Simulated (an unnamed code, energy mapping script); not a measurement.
# EuCd2As2: J from the energies of magnetic orders, part 2 of 3

How strongly do the moments of EuCd2As2 couple under PBE+U with a computed U? The plan is to run several orders and fit a Heisenberg model.

PBE with U on Eu f by linear response, ortho-atomic projectors; plane waves, U on orthogonalised atomic orbitals unless named otherwise, collinear spin, no spin–orbit coupling.

So far. Step 4 (Run 1 (parallel; cell A, 10 atoms)): The run ends ferromagnetic.

**5. Run 2 (compensated +−; cell A, 10 atoms)**

Level of this step: PBE with U = 7.59 eV on Eu f, ortho-atomic projectors (unnamed code).

This order reverses 4 of the 6 neighbours at 4.47 Å and 0 of the 2 neighbours at 7.28 Å, counted for an average magnetic atom.

input.yaml

```yaml
crystal:
  lattice:
    - [-4.470369844, 0.0, 0.0]
    - [0.0, 0.0, -7.27756699]
    - [0.0, -7.742907698, 0.0]
  atoms:
    - { symbol: Eu, position: [0.5, 0.0, 0.5], spin: 7.0 }
    - { symbol: Eu, position: [0.0, 0.0, 0.0], spin: -7.0 }
    - { symbol: Cd, position: [0.0, 0.6347575, 0.333333334] }
    - { symbol: Cd, position: [0.499999999, 0.6347575, 0.833333334] }
    - { symbol: Cd, position: [0.500000001, 0.3652425, 0.166666666] }
    - { symbol: Cd, position: [0.0, 0.3652425, 0.666666666] }
    - { symbol: As, position: [0.0, 0.24426205, 0.333333334] }
    - { symbol: As, position: [0.499999999, 0.24426205, 0.833333334] }
    - { symbol: As, position: [0.500000001, 0.75573795, 0.166666666] }
    - { symbol: As, position: [0.0, 0.75573795, 0.666666666] }
magnetization:
  spin_polarized: true
kpoints:
  mp_grid: { grid: [7, 4, 4] }
hamiltonian:
  xc: pbe
  hubbard:
    sites:
      - { species: Eu, l: f, u_eff: 7.59 }
      - { site: 0, l: f, u_eff: 7.59, starting_ns: [{ spin: up, occupation_matrix: eu1_major }, { spin: down, occupation_matrix: eu1_minor }] }
      - { site: 1, l: f, u_eff: 7.59, starting_ns: [{ spin: up, occupation_matrix: eu1_minor }, { spin: down, occupation_matrix: eu1_major }] }
    projectors: ortho-atomic
    occupation_matrices:
      eu1_major:
        matrix:
          - [0.996, 0.0, 0.0, 0.0, 0.0, 0.0, 0.001]
          - [0.0, 0.995, 0.0, 0.0, -0.001, 0.0, 0.0]
          - [0.0, 0.0, 0.995, -0.001, 0.0, 0.0, 0.0]
          - [0.0, 0.0, -0.001, 0.994, 0.0, 0.0, 0.0]
          - [0.0, -0.001, 0.0, 0.0, 0.994, 0.0, 0.0]
          - [0.0, 0.0, 0.0, 0.0, 0.0, 0.996, 0.0]
          - [0.001, 0.0, 0.0, 0.0, 0.0, 0.0, 0.994]
      eu1_minor:
        matrix:
          - [0.001, 0.0, 0.0, 0.0, 0.0, 0.0, -0.001]
          - [0.0, 0.001, 0.0, 0.0, 0.0, 0.0, 0.0]
          - [0.0, 0.0, 0.001, 0.0, 0.0, 0.0, 0.0]
          - [0.0, 0.0, 0.0, 0.002, 0.0, 0.0, 0.0]
          - [0.0, 0.0, 0.0, 0.0, 0.002, 0.0, 0.0]
          - [0.0, 0.0, 0.0, 0.0, 0.0, 0.001, 0.0]
          - [-0.001, 0.0, 0.0, 0.0, 0.0, 0.0, 0.002]
scf:
  occupations: { method: fermi_dirac, width: 0.1 }
output:
  eigenvalues: true
```

Command:

```bash
dft run input.yaml --threads 4 --pin off --max-ram 8192MiB --backend cpu --events-out ev --progress --plain --runs-dir out
```

Numbers of over 12 decimals in the logs are rounded to 6 here.

Log:

```text
[...]
Crystal: 10 atoms, lattice volume = 251.903 Å³
Basis set: ecut = 420 eV, 4943 PW (Γ)
Bands: 113, of which v1, the nominal top of the filled ones, is band 87 counted from 1 (86 counted from 0)
Symmetry: 4 space group operations
[...]
k-points: 40 of 112
[...]
Starting moments: Σ|m| = 14 μB on 2 of 10 sites
[...]
SCF iter   1: F=—  HF=-69980.702838 eV  |F-HF|=—  |Δ(HF+E_count)|=         —  Δρ=1.64e-1 (↑1.64e-1 ↓1.64e-1)  dr2=1.86e1  dr2_m=6.01e1  M=0.000 μB ∫|m|=14.982 μB  β_m=1.00  ethr=3.10e-3  ⟨swp⟩=5.2  Hψ=14518  notcnv=0  defer=107
[...]
SCF iter  13: F=-69981.071912 eV  HF=-69981.071911 eV  |F-HF|=2.86e-8  |Δ(HF+E_count)|=   6.58e-7  Δρ=3.00e-6 (↑3.00e-6 ↓3.00e-6)  dr2=8.23e-8  dr2_m=5.21e-9  M=0.000 μB ∫|m|=14.297 μB  ethr=5.75e-11  ⟨swp⟩=14.2  Hψ=24899  notcnv=0
SCF 1 converged in 13 iterations: F = -69981.071912 eV  dr2 = 8.23e-8
[...]
SCF converged after 13 iterations
Magnetization: 0.0000 μB (87.0000 up, 87.0000 down)
Absolute magnetization: 14.3004 μB (∫|ρ↑−ρ↓|, with the PAW one-centre terms)
[...]
Per-site moments (μB) at R_I (Å): [(6.924334, 1.292737), (-6.924334, 1.292737), (0.00249594, 1.124892), (-0.00249594, 1.124892), (-0.00249594, 1.124892), (0.00249594, 1.124892), (-0.00368464, 1.124892), (0.00368464, 1.124892), (0.00368464, 1.124892), (-0.00368464, 1.124892)]
Free energy (F): -69981.071912 eV
[...]
Internal energy: -69981.062619 eV  (E = F + TS)
E sigma→0 (E₀):  -69981.067265 eV
Entropy (-TS):   -0.009292 eV (-0.929 meV/atom)
Fermi energy:    11.350034 eV
[...]
--- Specified on-site occupations, and those of the state reported ---
  electrons in the specified blocks: 13.9480 specified, 13.9524 found
[...]
--- Band table (eV; the first three rows and the last of 80) ---
  k-point 0 ↑: bands = [... 83 lower, 9.7498, 11.0744, 11.2207, 11.2227, 11.3442, 11.8177, 12.0688, 13.4429, ... 22 higher]
  k-point 1 ↑: bands = [... 83 lower, 9.8686, 9.9220, 10.8953, 11.0022, 12.1048, 12.2262, 12.4424, 13.4145, ... 22 higher]
  k-point 2 ↑: bands = [... 83 lower, 10.1758, 10.2174, 10.3982, 10.4138, 12.4086, 12.6558, 12.8639, 12.9768, ... 22 higher]
  k-point 39 ↓: bands = [... 83 lower, 10.1776, 10.2048, 10.3132, 10.3344, 12.4275, 12.4406, 12.9031, 13.0133, ... 22 higher]
Occupation matrices written to <dir>
```

Wall time 30 s (4 threads of Arm Neoverse V1, shared host); peak memory 2.1 GiB.

Spin moment in the sphere by atom:

| atom | spin moment in the sphere (μB) |
| --- | --- |
| Eu1 | 6.92 |
| Eu2 | -6.92 |
| Cd3 | 0.00 |
| Cd4 | 0.00 |
| Cd5 | 0.00 |
| Cd6 | 0.00 |
| As7 | 0.00 |
| As8 | 0.00 |
| As9 | 0.00 |
| As10 | 0.00 |

The run ends antiferromagnetic, 1.13 meV a magnetic atom above the parallel order of its cell (energies taken at zero occupation width, not the printed F).

**6. Order 3: parallel, cell B of 10 atoms**

The parallel order again, as the reference for this cell.

This run holds the same structure in another cell (b 7.278 → 7.743 Å, c 7.743 → 8.541 Å, α 90.0 → 117.0°, β 90.0 → 105.2°).

input.yaml

```yaml
crystal:
  lattice:
    - [-4.470369844, 0.0, 0.0]
    - [0.0, 7.742907698, 0.0]
    - [2.235184922, -3.871453849, -7.27756699]
  atoms:
    - { symbol: Eu, position: [0.0, 0.0, 0.0], spin: 7.0 }
    - { symbol: Eu, position: [0.5, 0.5, 0.0], spin: 7.0 }
    - { symbol: Cd, position: [0.31737875, 0.984045416, 0.6347575] }
    - { symbol: Cd, position: [0.81737875, 0.484045417, 0.6347575] }
    - { symbol: Cd, position: [0.68262125, 0.015954584, 0.3652425] }
    - { symbol: Cd, position: [0.18262125, 0.515954583, 0.3652425] }
    - { symbol: As, position: [0.122131024, 0.788797692, 0.24426205] }
    - { symbol: As, position: [0.622131025, 0.288797692, 0.24426205] }
    - { symbol: As, position: [0.877868975, 0.211202308, 0.75573795] }
    - { symbol: As, position: [0.377868975, 0.711202308, 0.75573795] }
magnetization:
  spin_polarized: true
kpoints:
  mp_grid: { grid: [7, 5, 7] }
hamiltonian:
  xc: pbe
  hubbard:
    sites:
      - { species: Eu, l: f, u_eff: 7.59 }
      - { site: 0, l: f, u_eff: 7.59, starting_ns: [{ spin: up, occupation_matrix: eu1_major }, { spin: down, occupation_matrix: eu1_minor }] }
      - { site: 1, l: f, u_eff: 7.59, starting_ns: [{ spin: up, occupation_matrix: eu1_major }, { spin: down, occupation_matrix: eu1_minor }] }
    projectors: ortho-atomic
    occupation_matrices:
      eu1_major:
        matrix:
          - [0.996, 0.0, 0.0, 0.0, 0.0, 0.0, 0.001]
          - [0.0, 0.995, 0.0, 0.0, -0.001, 0.0, 0.0]
          - [0.0, 0.0, 0.995, -0.001, 0.0, 0.0, 0.0]
          - [0.0, 0.0, -0.001, 0.994, 0.0, 0.0, 0.0]
          - [0.0, -0.001, 0.0, 0.0, 0.994, 0.0, 0.0]
          - [0.0, 0.0, 0.0, 0.0, 0.0, 0.996, 0.0]
          - [0.001, 0.0, 0.0, 0.0, 0.0, 0.0, 0.994]
      eu1_minor:
        matrix:
          - [0.001, 0.0, 0.0, 0.0, 0.0, 0.0, -0.001]
          - [0.0, 0.001, 0.0, 0.0, 0.0, 0.0, 0.0]
          - [0.0, 0.0, 0.001, 0.0, 0.0, 0.0, 0.0]
          - [0.0, 0.0, 0.0, 0.002, 0.0, 0.0, 0.0]
          - [0.0, 0.0, 0.0, 0.0, 0.002, 0.0, 0.0]
          - [0.0, 0.0, 0.0, 0.0, 0.0, 0.001, 0.0]
          - [-0.001, 0.0, 0.0, 0.0, 0.0, 0.0, 0.002]
scf:
  occupations: { method: fermi_dirac, width: 0.1 }
output:
  eigenvalues: true
```

Log:

```text
[...]
Crystal: 10 atoms, lattice volume = 251.903 Å³
Basis set: ecut = 420 eV, 4947 PW (Γ)
Bands: 113, of which v1, the nominal top of the filled ones, is band 87 counted from 1 (86 counted from 0)
Symmetry: 8 space group operations
[...]
k-points: 72 of 245
[...]
Starting moments: Σ|m| = 14 μB on 2 of 10 sites
[...]
k-point 1 ↑: bands = [... 83 lower, 8.8054, 8.8341, 8.8500, 8.9182, 9.7264, 9.7265, 10.1556, 10.2341, ... 22 higher]
  k-point 2 ↑: bands = [... 83 lower, 8.8056, 8.8444, 8.8500, 9.1321, 9.5954, 9.8585, 9.8587, 9.8636, ... 22 higher]
  k-point 71 ↓: bands = [... 83 lower, 13.2525, 13.6456, 14.1186, 14.1339, 14.3264, 15.3121, 15.6036, 16.3810, ... 22 higher]
Occupation matrices written to <dir>
[key lines of the parts left out:]
SCF converged after 15 iterations
Magnetization: 13.9921 μB (93.9961 up, 80.0039 down)
Free energy (F): -69981.075682 eV
Fermi energy:    11.385899 eV
```

Elapsed: 100 s, on 4 threads; peak memory 3.2 GiB; 6.4 min of CPU time.

The run ends ferromagnetic. For each magnetic atom its energy differs from the parallel run of the first cell by -1.10 meV, an error that one common reference would have brought in.

**7. Order 4: compensated +−, cell B of 10 atoms**

This order reverses 4 of the 6 neighbours at 4.47 Å and 2 of the 2 neighbours at 7.28 Å, counted for an average magnetic atom.

Changes to input.yaml since step 6:

```diff
@@ -7,3 +7,3 @@
     - { symbol: Eu, position: [0.0, 0.0, 0.0], spin: 7.0 }
-    - { symbol: Eu, position: [0.5, 0.5, 0.0], spin: 7.0 }
+    - { symbol: Eu, position: [0.5, 0.5, 0.0], spin: -7.0 }
     - { symbol: Cd, position: [0.31737875, 0.984045416, 0.6347575] }
@@ -26,3 +26,3 @@
       - { site: 0, l: f, u_eff: 7.59, starting_ns: [{ spin: up, occupation_matrix: eu1_major }, { spin: down, occupation_matrix: eu1_minor }] }
-      - { site: 1, l: f, u_eff: 7.59, starting_ns: [{ spin: up, occupation_matrix: eu1_major }, { spin: down, occupation_matrix: eu1_minor }] }
+      - { site: 1, l: f, u_eff: 7.59, starting_ns: [{ spin: up, occupation_matrix: eu1_minor }, { spin: down, occupation_matrix: eu1_major }] }
     projectors: ortho-atomic
```

Log:

```text
[...]
Crystal: 10 atoms, lattice volume = 251.903 Å³
Basis set: ecut = 420 eV, 4947 PW (Γ)
Bands: 113, of which v1, the nominal top of the filled ones, is band 87 counted from 1 (86 counted from 0)
Symmetry: 4 space group operations
[...]
k-points: 72 of 245
[...]
Starting moments: Σ|m| = 14 μB on 2 of 10 sites
[...]
k-point 1 ↑: bands = [... 83 lower, 10.1722, 10.5106, 11.1197, 11.1236, 11.5246, 12.1527, 12.3473, 12.9217, ... 22 higher]
  k-point 2 ↑: bands = [... 83 lower, 9.9130, 9.9909, 10.8849, 10.8876, 11.5424, 12.2081, 12.5828, 13.1681, ... 22 higher]
  k-point 71 ↓: bands = [... 83 lower, 9.6413, 9.9151, 10.1139, 10.1736, 12.3650, 12.5716, 12.8390, 13.1759, ... 22 higher]
Occupation matrices written to <dir>
[key lines of the parts left out:]
SCF converged after 13 iterations
Magnetization: -0.0000 μB (87.0000 up, 87.0000 down)
Free energy (F): -69981.073054 eV
Fermi energy:    11.365046 eV
```

Elapsed: 96 s, on 4 threads; peak memory 3.3 GiB.

The run ends antiferromagnetic, 1.29 meV a magnetic atom above the parallel order of its cell (energies taken at zero occupation width, not the printed F).

**8. Run 5 (parallel; cell C, 10 atoms)**

A new cell needs its own zero of energy.

This run holds the same structure in another cell (b 7.743 → 4.470 Å, c 8.541 → 14.555 Å, α 117.0 → 90.0°, β 105.2 → 90.0°, γ 90.0 → 120.0°).

input.yaml

```yaml
crystal:
  lattice:
    - [4.470369844, 0.0, 0.0]
    - [-2.235184922, 3.871453849, 0.0]
    - [0.0, 0.0, 14.55513398]
  atoms:
    - { symbol: Eu, position: [0.0, 0.0, 0.0], spin: 7.0 }
    - { symbol: Eu, position: [0.0, 0.0, 0.5], spin: 7.0 }
    - { symbol: Cd, position: [0.666666667, 0.333333333, 0.18262125] }
    - { symbol: Cd, position: [0.666666667, 0.333333333, 0.68262125] }
    - { symbol: Cd, position: [0.333333333, 0.666666667, 0.31737875] }
    - { symbol: Cd, position: [0.333333333, 0.666666667, 0.81737875] }
    - { symbol: As, position: [0.666666667, 0.333333333, 0.377868975] }
    - { symbol: As, position: [0.666666667, 0.333333333, 0.877868975] }
    - { symbol: As, position: [0.333333333, 0.666666667, 0.122131025] }
    - { symbol: As, position: [0.333333333, 0.666666667, 0.622131025] }
magnetization:
  spin_polarized: true
kpoints:
  mp_grid: { grid: [8, 8, 2] }
hamiltonian:
  xc: pbe
  hubbard:
    sites:
      - { species: Eu, l: f, u_eff: 7.59 }
      - { site: 0, l: f, u_eff: 7.59, starting_ns: [{ spin: up, occupation_matrix: eu1_major }, { spin: down, occupation_matrix: eu1_minor }] }
      - { site: 1, l: f, u_eff: 7.59, starting_ns: [{ spin: up, occupation_matrix: eu1_major }, { spin: down, occupation_matrix: eu1_minor }] }
    projectors: ortho-atomic
    occupation_matrices:
      eu1_major:
        matrix:
          - [0.996, 0.0, 0.0, 0.0, 0.0, 0.0, 0.001]
          - [0.0, 0.995, 0.0, 0.0, -0.001, 0.0, 0.0]
          - [0.0, 0.0, 0.995, -0.001, 0.0, 0.0, 0.0]
          - [0.0, 0.0, -0.001, 0.994, 0.0, 0.0, 0.0]
          - [0.0, -0.001, 0.0, 0.0, 0.994, 0.0, 0.0]
          - [0.0, 0.0, 0.0, 0.0, 0.0, 0.996, 0.0]
          - [0.001, 0.0, 0.0, 0.0, 0.0, 0.0, 0.994]
      eu1_minor:
        matrix:
          - [0.001, 0.0, 0.0, 0.0, 0.0, 0.0, -0.001]
          - [0.0, 0.001, 0.0, 0.0, 0.0, 0.0, 0.0]
          - [0.0, 0.0, 0.001, 0.0, 0.0, 0.0, 0.0]
          - [0.0, 0.0, 0.0, 0.002, 0.0, 0.0, 0.0]
          - [0.0, 0.0, 0.0, 0.0, 0.002, 0.0, 0.0]
          - [0.0, 0.0, 0.0, 0.0, 0.0, 0.001, 0.0]
          - [-0.001, 0.0, 0.0, 0.0, 0.0, 0.0, 0.002]
scf:
  occupations: { method: fermi_dirac, width: 0.1 }
output:
  eigenvalues: true
```

Log:

```text
[...]
Crystal: 10 atoms, lattice volume = 251.903 Å³
Basis set: ecut = 420 eV, 4975 PW (Γ)
Bands: 113, of which v1, the nominal top of the filled ones, is band 87 counted from 1 (86 counted from 0)
Symmetry: 24 space group operations
[...]
k-points: 20 of 128
[...]
Starting moments: Σ|m| = 14 μB on 2 of 10 sites
[...]
k-point 1 ↑: bands = [... 83 lower, 8.8496, 9.8205, 9.8205, 9.8205, 9.8205, 10.0340, 10.0340, 11.0503, ... 22 higher]
  k-point 2 ↑: bands = [... 83 lower, 8.9189, 9.0437, 9.0954, 9.6384, 9.7159, 9.9295, 9.9298, 9.9886, ... 22 higher]
  k-point 19 ↓: bands = [... 83 lower, 13.8166, 14.5270, 14.5270, 14.8440, 14.8440, 15.3293, 15.3293, 16.0182, ... 22 higher]
Occupation matrices written to <dir>
[key lines of the parts left out:]
SCF converged after 19 iterations
Magnetization: 13.9922 μB (93.9961 up, 80.0039 down)
Free energy (F): -69981.073538 eV
Fermi energy:    11.370026 eV
```

Wall time 35 s (4 threads); peak memory 1.5 GiB.

The run ends ferromagnetic. For each magnetic atom its energy differs from the parallel run of the first cell by 0.15 meV, an error that one common reference would have brought in.

**9. Compensated +− start in cell C (10 atoms)**

This order reverses 0 of the 6 neighbours at 4.47 Å and 2 of the 2 neighbours at 7.28 Å, counted for an average magnetic atom.

Changes to input.yaml since step 8:

```diff
@@ -7,3 +7,3 @@
     - { symbol: Eu, position: [0.0, 0.0, 0.0], spin: 7.0 }
-    - { symbol: Eu, position: [0.0, 0.0, 0.5], spin: 7.0 }
+    - { symbol: Eu, position: [0.0, 0.0, 0.5], spin: -7.0 }
     - { symbol: Cd, position: [0.666666667, 0.333333333, 0.18262125] }
@@ -26,3 +26,3 @@
       - { site: 0, l: f, u_eff: 7.59, starting_ns: [{ spin: up, occupation_matrix: eu1_major }, { spin: down, occupation_matrix: eu1_minor }] }
-      - { site: 1, l: f, u_eff: 7.59, starting_ns: [{ spin: up, occupation_matrix: eu1_major }, { spin: down, occupation_matrix: eu1_minor }] }
+      - { site: 1, l: f, u_eff: 7.59, starting_ns: [{ spin: up, occupation_matrix: eu1_minor }, { spin: down, occupation_matrix: eu1_major }] }
     projectors: ortho-atomic
```

Log:

```text
[...]
Crystal: 10 atoms, lattice volume = 251.903 Å³
Basis set: ecut = 420 eV, 4975 PW (Γ)
Bands: 113, of which v1, the nominal top of the filled ones, is band 87 counted from 1 (86 counted from 0)
Symmetry: 12 space group operations
[...]
k-points: 20 of 128
[...]
Starting moments: Σ|m| = 14 μB on 2 of 10 sites
[...]
k-point 1 ↑: bands = [... 83 lower, 10.8353, 10.8353, 11.0605, 11.0605, 11.5007, 11.5883, 12.4977, 12.5108, ... 22 higher]
  k-point 2 ↑: bands = [... 83 lower, 9.9871, 10.4275, 10.9017, 10.9993, 12.1193, 12.3925, 12.4520, 13.0556, ... 22 higher]
  k-point 19 ↓: bands = [... 83 lower, 9.2434, 9.3213, 9.4831, 9.5912, 13.2344, 13.2933, 13.6948, 13.7105, ... 22 higher]
Occupation matrices written to <dir>
[key lines of the parts left out:]
SCF converged after 13 iterations
Magnetization: 0.0000 μB (87.0000 up, 87.0000 down)
Free energy (F): -69981.073840 eV
Fermi energy:    11.357804 eV
```

Run time: 15 s. Hardware: 4 threads; peak memory 1.5 GiB.

The run ends antiferromagnetic, 0.11 meV a magnetic atom below the parallel order of its cell (energies taken at zero occupation width, not the printed F).

**10. Parallel start in cell D (15 atoms)**

The parallel order again, as the reference for this cell.

input.yaml

```yaml
crystal:
  lattice:
    - [-4.470369844, 0.0, 0.0]
    - [0.0, 0.0, -7.27756699]
    - [2.235184922, -11.614361547, 0.0]
  atoms:
    - { symbol: Eu, position: [0.333333333, 0.0, 0.666666667], spin: 7.0 }
    - { symbol: Eu, position: [0.666666667, 0.0, 0.333333333], spin: 7.0 }
    - { symbol: Eu, position: [0.0, 0.0, 0.0], spin: 7.0 }
    - { symbol: Cd, position: [0.777777777, 0.6347575, 0.555555556] }
    - { symbol: Cd, position: [0.111111111, 0.6347575, 0.222222222] }
    - { symbol: Cd, position: [0.444444444, 0.6347575, 0.888888889] }
    - { symbol: Cd, position: [0.222222223, 0.3652425, 0.444444444] }
    - { symbol: Cd, position: [0.555555556, 0.3652425, 0.111111111] }
    - { symbol: Cd, position: [0.888888889, 0.3652425, 0.777777778] }
    - { symbol: As, position: [0.777777777, 0.24426205, 0.555555556] }
    - { symbol: As, position: [0.111111111, 0.24426205, 0.222222222] }
    - { symbol: As, position: [0.444444444, 0.24426205, 0.888888889] }
    - { symbol: As, position: [0.222222223, 0.75573795, 0.444444444] }
    - { symbol: As, position: [0.555555556, 0.75573795, 0.111111111] }
    - { symbol: As, position: [0.888888889, 0.75573795, 0.777777778] }
magnetization:
  spin_polarized: true
kpoints:
  mp_grid: { grid: [7, 4, 7] }
hamiltonian:
  xc: pbe
  hubbard:
    sites:
      - { species: Eu, l: f, u_eff: 7.59 }
      - { site: 0, l: f, u_eff: 7.59, starting_ns: [{ spin: up, occupation_matrix: eu1_major }, { spin: down, occupation_matrix: eu1_minor }] }
      - { site: 1, l: f, u_eff: 7.59, starting_ns: [{ spin: up, occupation_matrix: eu1_major }, { spin: down, occupation_matrix: eu1_minor }] }
      - { site: 2, l: f, u_eff: 7.59, starting_ns: [{ spin: up, occupation_matrix: eu1_major }, { spin: down, occupation_matrix: eu1_minor }] }
    projectors: ortho-atomic
    occupation_matrices:
      eu1_major:
        matrix:
          - [0.996, 0.0, 0.0, 0.0, 0.0, 0.0, 0.001]
          - [0.0, 0.995, 0.0, 0.0, -0.001, 0.0, 0.0]
          - [0.0, 0.0, 0.995, -0.001, 0.0, 0.0, 0.0]
          - [0.0, 0.0, -0.001, 0.994, 0.0, 0.0, 0.0]
          - [0.0, -0.001, 0.0, 0.0, 0.994, 0.0, 0.0]
          - [0.0, 0.0, 0.0, 0.0, 0.0, 0.996, 0.0]
          - [0.001, 0.0, 0.0, 0.0, 0.0, 0.0, 0.994]
      eu1_minor:
        matrix:
          - [0.001, 0.0, 0.0, 0.0, 0.0, 0.0, -0.001]
          - [0.0, 0.001, 0.0, 0.0, 0.0, 0.0, 0.0]
          - [0.0, 0.0, 0.001, 0.0, 0.0, 0.0, 0.0]
          - [0.0, 0.0, 0.0, 0.002, 0.0, 0.0, 0.0]
          - [0.0, 0.0, 0.0, 0.0, 0.002, 0.0, 0.0]
          - [0.0, 0.0, 0.0, 0.0, 0.0, 0.001, 0.0]
          - [-0.001, 0.0, 0.0, 0.0, 0.0, 0.0, 0.002]
scf:
  occupations: { method: fermi_dirac, width: 0.1 }
output:
  eigenvalues: true
```

Log:

```text
[...]
Crystal: 15 atoms, lattice volume = 377.855 Å³
Basis set: ecut = 420 eV, 7421 PW (Γ)
Bands: 170, of which v1, the nominal top of the filled ones, is band 131 counted from 1 (130 counted from 0)
Symmetry: 12 space group operations
[...]
k-points: 60 of 196
[...]
Starting moments: Σ|m| = 21 μB on 3 of 15 sites
[...]
k-point 1 ↑: bands = [... 127 lower, 8.8460, 8.8689, 8.9883, 9.4643, 9.5129, 9.5355, 9.5409, 9.6709, ... 35 higher]
  k-point 2 ↑: bands = [... 127 lower, 8.8338, 8.8559, 9.1411, 9.2389, 9.2804, 9.4611, 9.5513, 9.6542, ... 35 higher]
  k-point 59 ↓: bands = [... 127 lower, 13.7337, 13.7968, 13.8972, 14.3213, 14.4281, 14.8535, 15.2663, 15.6825, ... 35 higher]
Occupation matrices written to <dir>
[key lines of the parts left out:]
SCF converged after 19 iterations
Magnetization: 20.9908 μB (140.9954 up, 120.0046 down)
Free energy (F): -104971.615007 eV
Fermi energy:    11.413800 eV
```

Elapsed: 4.9 min, on 4 threads; peak memory 5.8 GiB.

The run ends ferromagnetic. For each magnetic atom its energy differs from the parallel run of the first cell by -1.99 meV, an error that one common reference would have brought in.

(Continued in part 3 of 3.)

[Logs and program files are shortened in this print: banners, set-up blocks, solver, clock and traceback lines can be left out without a mark of their own.]

[Logs are printed without paths, hosts, clocks, repeated set-up lines and the standing remarks that a program may print on its own settings, such as how far it seeks lower states.]

[Hosts, paths, dates, database ids (printed as entryN), source tags and the programs' standing remarks are cut or masked in the printed files.]

[Where a cell is said to come from a database of computed structures, the database is the Materials Project.]
